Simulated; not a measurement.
# MgF2 (P4_2/mnm): Na_i (void), q = +1, part 2 of 2

Aim: the structure, spin and electronic states of Na_i (void) in MgF2 (P4_2/mnm) with charge +1. The model is a cell of 72 host atoms with 1 Na put in.

Plane-wave PAW DFT, PBEsol; relaxation and single points of a defect supercell at fixed charge in a uniform background.

So far: The starting structure; Relaxing the atoms, PBEsol.

## (3) Single point

Level of this step: plane-wave PAW DFT, PBEsol; single point of a charged defect supercell on the structure relaxed with PBEsol; PAW set soft_1.

The relaxed structure is kept and the sampling changed to a 2×2×2 shifted mesh. This run also reports how far each state near the gap is spread.

The sampling is now a 2×2×2 shifted mesh.

Input file qp1.point/input.yaml:

```yaml
crystal:
  checkpoint: "../qp1.relax.run"
  host: checkpoint
total_charge: 1
basis:
  ecutwfc: 420
  xc_grid: 2
hamiltonian:
  xc: pbesol
  pseudopotentials: { kind: paw, paw: { folder: soft_1 }, xc_functional: pbe }
kpoints:
  mp_grid: { grid: [2, 2, 2], shift: [0.5, 0.5, 0.5] }
scf:
  occupations: { method: fermi_dirac, width: 0.01 }
  max_iter: 80
output:
  forces: true
  eigenvalues: true
  charged_corrections:
    epsilon: [2.03, 2.03, 2.06]
    static_epsilon: [5.73, 5.73, 4.84]
    defect_position: [0.0, 0.25, 0.25]
  eigenstates: { localisation: true }
  populations: true
  band_densities: [{ bands: [v1, v1] }, { bands: [c1, c1] }]
  write_density: true
  write_potential: true
  volumetric_format: npy
  elf: true
checkpoint:
  read: "../qp1.relax.run"
  write: "../qp1.point.run"
  compress: false
  write_wavefunctions: false
  write_every: 100000
```

Command:

```
dft run input.yaml --threads 4 --pin off --max-ram 7536MiB --backend cpu --events-out ev --progress --plain --runs-dir out
```

Numbers of over 12 decimals in the logs are rounded to 6 here.

Output:

```text
[...]
Warning: the atoms were moved onto the symmetric positions of the space group found under crystal.symmetry.tolerance 1.0e-5 (fractional; [...]
Warning: checkpoint.read: the run can stay near the saved state's solution: 51 site(s) moved relative to the saved geometry (max |Δs| = 4.834e-6 fractional); [...]
crystal.checkpoint: the structure is that of <dir>, a `relax` run, at its step 8: its result, under pbesol at a charge of 1 e; 73 atoms read, 0 with a starting moment; crystal.structure_sha256 for this input is
[...]
Crystal: 73 atoms, lattice volume = 791.292 Å³
Basis set: ecut = 420 eV, 15483 PW (Γ), exchange–correlation on 128×128×128 points (8 copies of the dense FFT grid, shifted against one another)
Bands: 365, of which v1, the nominal top of the filled ones, is band 292 counted from 1 (291 counted from 0)
Symmetry: 2 space group operations
[...]
k-points: 2 of 8 (time reversal used)
[...]
SCF iter   3: F=-85912.974960 eV  HF=-85912.974960 eV  |F-HF|=1.83e-9  |Δ(HF+E_count)|=   2.49e-7  Δρ=2.34e-6  dr2=1.95e-8  ethr=1.57e-11  ⟨swp⟩=5.0  Hψ=4258  notcnv=0
SCF 1 converged in 3 iterations: F = -85912.974960 eV  dr2 = 1.95e-8
[...]
SCF converged after 3 iterations
Free energy (F): -85912.974960 eV
[...]
Internal energy: -85912.974960 eV  (E = F + TS)
E sigma→0 (E₀):  -85912.974960 eV
Fermi energy:    6.061122 eV
[...]
--- Forces (eV/Å), atoms counted from 1 ---
  atom   1  Mg    -0.00187043    -0.00027841     0.00066530
  atom   2  Mg    -0.00050657    -0.00080059    -0.00027304
  [... 3 atoms left out ...]
  atom   6  F     -0.00295884    -0.00271290     0.00101260
  [... 1 atom left out ...]
  atom   8  Mg    -0.00007340    -0.00050823    -0.00066112
  [... 2 atoms left out ...]
  atom  11  F     -0.00101163    -0.00066422    -0.00044953
  atom  12  F      0.00200528     0.00245260     0.00145968
  [... 13 atoms left out ...]
  atom  26  Mg     0.00007340     0.00050823    -0.00066112
  [... 10 atoms left out ...]
  atom  37  Mg     0.00187043     0.00027841     0.00066530
  [... 2 atoms left out ...]
  atom  40  F      0.00295884     0.00271290     0.00101260
  [... 4 atoms left out ...]
  atom  45  F      0.00101163     0.00066422    -0.00044953
  [... 27 atoms left out ...]
  atom  73  Na     0.00000000     0.00000000     0.00749849
  max |Σ_I F_I| component: 4.72e-5 eV/Å
[...]
F Makov-Payne    = n/a  (the rows are of the electrons' constant alone; dft place-levels tells what screens the charge)
[...]
--- Band table (eV) ---
[...]
--- Löwdin populations: 73 sites ---
  site symbol       q [e]
     0     Mg      8.3416
     1     Mg      8.3410
  [... 3 atoms left out ...]
     5      F      7.7608
  [... 1 atom left out ...]
     7     Mg      8.3427
  [... 2 atoms left out ...]
    10      F      7.7580
    11      F      7.7609
  [... 13 atoms left out ...]
    25     Mg      8.3427
  [... 10 atoms left out ...]
    36     Mg      8.3416
  [... 2 atoms left out ...]
    39      F      7.7608
  [... 4 atoms left out ...]
    44      F      7.7580
  [... 27 atoms left out ...]
    72     Na      8.2505
  spilling = 0.004245 (of n_electrons = 584.000000)
--- Band densities, each state counted as filled ---
  window                                       electrons  max residual (eV)  cut levels
  bands: [v1, v1]                               2.000000             1.4e-9           0
  bands: [c1, c1]                               2.000000             1.8e-5           0
```

Wall time 48 s (4 threads of Arm Neoverse V1, shared host); peak memory 2.8 GiB.

The column dr2 measures how far the density is from self-consistency, as an energy; F and HF (Harris–Foulkes) agree once it is small.

Under PBEsol at a 2×2×2 shifted mesh the largest force component on this structure is 0.01 eV/Å.

From eigenstates.tsv, first k-point; energies on the run's zero. The participation number counts the atoms that a state is spread over, of 73; bands count from 0.

```csv
spin,band,energy (eV),occupation,participation,largest share on,share
both,286,2.015,2.00,15.5,F54,0.16
both,287,2.043,2.00,32.9,F33,0.06
both,288,2.097,2.00,22.9,F22,0.08
both,289,2.114,2.00,17.8,F72,0.11
both,290,2.143,2.00,24.5,F54,0.08
both,291,2.319,2.00,31.4,F34,0.06
both,292,9.803,0.00,68.9,F46,0.02
both,293,10.995,0.00,59.0,F12,0.03
both,294,11.088,0.00,58.5,F30,0.03
both,295,11.140,0.00,62.5,F51,0.03
both,296,12.048,0.00,57.4,F12,0.03
```

Under PBEsol at the first k-point of a 2×2×2 shifted mesh, the highest filled state is spread over 31 of 73 atoms, and the lowest empty one, 7.48 eV above it, is spread over 69 of 73 atoms.

Valence electrons by atom (Löwdin), nearest atoms first, with the excess over far atoms of the same element, which can also hold differences between inequivalent host sites (the log counts sites from 0):

```
atom  distance from the centre (Å)  electrons  excess
Na73                          0.74      8.251       -
  F6                          1.77      7.761  -0.014
 F40                          1.78      7.761  -0.014
 F45                          2.14      7.758  -0.017
 F11                          2.15      7.758  -0.017
Mg37                          2.58      8.342   0.000
 Mg1                          2.59      8.342   0.000
Mg26                          2.70      8.343   0.001
```

Smooth density of the highest filled band in the ac plane at fractional y = 0.250, through the centre, with atoms of Mg and Na within 0.45 Å of it.

Ten steps, logarithmic in the rise over the least value, from '_' (-0.03 × 1e-3 Å⁻³) to '@' (2.73 × 1e-3 Å⁻³), each cell a mean:
```
--++##%%##==::==##@@%%**==--++%%@@%%++::::**%%%%**==
::::==++++--..::++****==::::--++****==..::==++++--::
====----::......::--==++++++++==----::....::::--====
**++==--::......::..++##******==----........__--****
++++==--::......::::==********==--::..........--**++
------==--::..::--==================--....--==------
::==**##**--..--**%%##++--::==**%%##++::::++####++--
==++%%@@%%==::==%%@@@@##====++%%@@@@**::--##@@%%##++
==**%%@@%%++::==##@@@@##==--++%%@@%%**::--##@@@@##++
--==**##**==::--**##**++::::--++##**==::::++####++==
..::--====::..::--==----------::----::..::--====--::
::::..::::..::........++++++==..::::..::::::....::::
--::::::....::::::..::++++++==--::::::::::......::--
::::::::::::..::--==----------------::....::::::::::
--::..::::::..::++****==::::--++****==::::::::::..::
==::::::--::..--**%%##**--::==**%%##==::::----::::--
==::::::--::..--**####++--::==**####==::::::--::::--
::::::::::::..::==++++--::::--==++++--....::::::..::
::::::::::......::------====------::::........::::::
::::..::....::::......++++++==::::::..::::......::::
::....--::::::..::::::========::::::....::::::::::::
::--==++++--..::==++++--::::::==++++--::::==++++==::
==++##%%##==::--**%%%%**----==##%%##++::::**%%%%**==
==**%%@@%%++::==%%@@@@##++==**%%@@@@**::--##@@@@##++
```
Columns run along a (9.3 Å), rows up along c (9.2 Å). Atoms in or near the plane, at fractional coordinates: Mg at (0.26, 0.16), Mg at (0.26, 0.50), Mg at (0.25, 0.83), Mg at (0.74, 0.16), Mg at (0.74, 0.50), Mg at (0.75, 0.83), Na at (0.00, 0.33).

Smooth density of the lowest empty band in the ac plane at fractional y = 0.250, through the centre, with atoms of Mg and Na within 0.45 Å of it.

Ten steps, logarithmic in the rise over the least value, from '0' (0.07 × 1e-2 Å⁻³) to '9' (1.40 × 1e-2 Å⁻³), each cell a mean:
```
66433454323455543345532356
66555555544555544555555556
66666544555555555544456666
56666465465555556546556665
66666455555555555545556666
66666544555555555554556666
66544555434555544455554456
66422454213455542245421356
66533455323555543345532456
76656655555555555555565666
77777655566555566545577777
77788667566655566567678877
77888766566655666556688877
67788865566666666656788876
54677776544566554456777754
96467765313566542246776638
95577776424566553356777647
45778876555566655566788764
77788765566666666655788877
77888767566655566567688877
77788667566655566567678777
77667654555555556544567677
66544555444555554455554566
66421454313455542245420356
```
Columns run along a (9.3 Å), rows up along c (9.2 Å). Atoms in or near the plane, at fractional coordinates: Mg at (0.26, 0.16), Mg at (0.26, 0.50), Mg at (0.25, 0.83), Mg at (0.74, 0.16), Mg at (0.74, 0.50), Mg at (0.75, 0.83), Na at (0.00, 0.33).

Electrostatic potential energy in the ac plane at fractional y = 0.250, through the centre, with atoms of Mg and Na within 0.45 Å of it. With pseudopotentials it is smooth inside the atoms' cores, unlike the true potential.

Ten even steps from '_' (-77 eV) to '@' (11 eV), each cell a mean:
```
@@@@@@@@@@@@@@@@@@@@@@@@@@@@@@@@@@@@@@@@@@@@@@@@@@@@
@@@@@@@@@@%%%%%%@@@@@@@@@@@@@@@@@@@@%%%%%%@@@@@@@@@@
@@@@@@@@%%++--==##@@@@@@@@@@@@@@@@%%**--==##@@@@@@@@
@@@@@@@@##::____++%%@@@@@@@@@@@@@@##--____++%%@@@@@@
@@@@@@@@%%--__..**%%@@@@@@@@@@@@@@%%==__..**%%@@@@@@
@@@@@@@@@@##++**%%@@@@@@@@@@@@@@@@@@##****%%@@@@@@@@
@@@@@@@@@@@@%%@@@@@@@@@@@@@@@@@@@@@@@@%%@@@@@@@@@@@@
@@@@@@@@@@@@@@@@@@@@@@@@@@@@@@@@@@@@@@@@@@@@@@@@@@@@
@@@@@@@@@@@@@@@@@@@@@@@@@@@@@@@@@@@@@@@@@@@@@@@@@@@@
@@@@@@@@@@%%%%%%%%@@@@@@@@@@@@@@@@@@%%##%%@@@@@@@@@@
@@@@@@@@@@##----**%%@@@@@@@@@@@@@@##==::==%%@@@@@@@@
@@@@@@@@%%==____--%%@@@@@@@@@@@@@@**..__..##@@@@@@@@
@@@@@@@@%%++....==%%@@@@@@@@@@@@@@##::__--##@@@@@@@@
%%@@@@@@@@%%****%%@@@@@@@@@@@@@@@@%%##**##%%@@@@@@@@
==**%%@@@@@@@@@@@@@@@@@@@@@@@@@@@@@@@@@@@@@@@@@@%%++
__--%%@@@@@@@@@@@@@@@@@@@@@@@@@@@@@@@@@@@@@@@@@@**..
__==%%@@@@@@@@@@@@@@@@@@@@@@@@@@@@@@@@@@@@@@@@@@##::
**%%@@@@@@%%%%%%%%@@@@@@@@@@@@@@@@@@%%%%%%@@@@@@%%##
@@@@@@@@@@##====**%%@@@@@@@@@@@@@@%%++--++%%@@@@@@@@
@@@@@@@@%%++____--%%@@@@@@@@@@@@@@**..__..##@@@@@@@@
@@@@@@@@%%++..__--%%@@@@@@@@@@@@@@**..__::##@@@@@@@@
@@@@@@@@@@%%++++##@@@@@@@@@@@@@@@@%%**++**%%@@@@@@@@
@@@@@@@@@@@@%%%%@@@@@@@@@@@@@@@@@@@@@@%%@@@@@@@@@@@@
@@@@@@@@@@@@@@@@@@@@@@@@@@@@@@@@@@@@@@@@@@@@@@@@@@@@
```
Columns run along a (9.3 Å; values clipped at the 3rd and 97th percentile), rows up along c (9.2 Å). Atoms in or near the plane, at fractional coordinates: Mg at (0.26, 0.16), Mg at (0.26, 0.50), Mg at (0.25, 0.83), Mg at (0.74, 0.16), Mg at (0.74, 0.50), Mg at (0.75, 0.83), Na at (0.00, 0.33).

From the caveats of place-levels on the PBEsol run of this state at a 2×2×2 shifted mesh, each cut to its opening words:

- charge +1: it parts from the run at its places by a charge that spreads by about 3.3 Å along one vector (1.6 Å or more is wide), by its potential at epsilon [2.03, 2.03, [...]
- charge +1: its displacements don't fall off away from the defect: farther atoms stand 0.038 Å off the host's places

## (4) Outcome

| Quantity | Value |
| --- | --- |
| charge | +1 |
| total moment | none, the run has no spin polarisation |
| energy gained in the first finished relaxation of this state as set up | 3.47 eV, from the start as set up |
| largest displacement from the places given at the start | 0.74 Å |
| neighbours of Na73 | F 2.01, F 2.01, F 2.16, F 2.16, F 2.17, F 2.17 Å |
| highest filled state at the first k-point | spread over 31 of 73 atoms |
| lowest empty state at the first k-point | 7.48 eV above it, spread over 69 of 73 atoms |

**Reading.** At charge +1 the cell relaxes by 3.47 eV from its start (a figure that depends in part on that start) in its first finished relaxation; after the last one (PBEsol) atoms stand up to 0.74 Å from the places given at the start; at the first k-point the highest filled state is spread over 31 of 73 atoms and the lowest empty one lies 7.48 eV above it. place-levels (PBEsol) holds charge +1 at 0 μB, and puts (+1/0) at 6.94 eV (with band filling) above the valence top, with a gap of 6.89 eV. The energy fell by 3.473 eV from the randomly displaced start; against the sites as typed, Na73 ends farthest off, by 0.74 Å, once the mean shift is taken out. Na73 ends 0.74 Å from where it was put, so the defect's name tells the start alone. Against a neutral run at the same places, place-levels reads the difference in charge as wide (3.29 Å where it is widest against the cell, wide from 1.61 Å); the carrier so read can be that of either run. Limits: PBEsol makes the gap too small and tends to spread out bound carriers.

[Logs are printed without paths, hosts, clocks, repeated set-up lines and the standing remarks that a program may print on its own settings, such as how far it seeks lower states.]

[Hosts, paths, dates, database ids (printed as entryN), source tags and the programs' standing remarks are cut or masked in the printed files.]

[A defect's name tells the site on which it was built; relaxed atoms can leave that site.]

[For some hosts the program warned that the k-mesh of the response run may be too coarse for force constants and the static dielectric constant; such warnings are not shown here.]
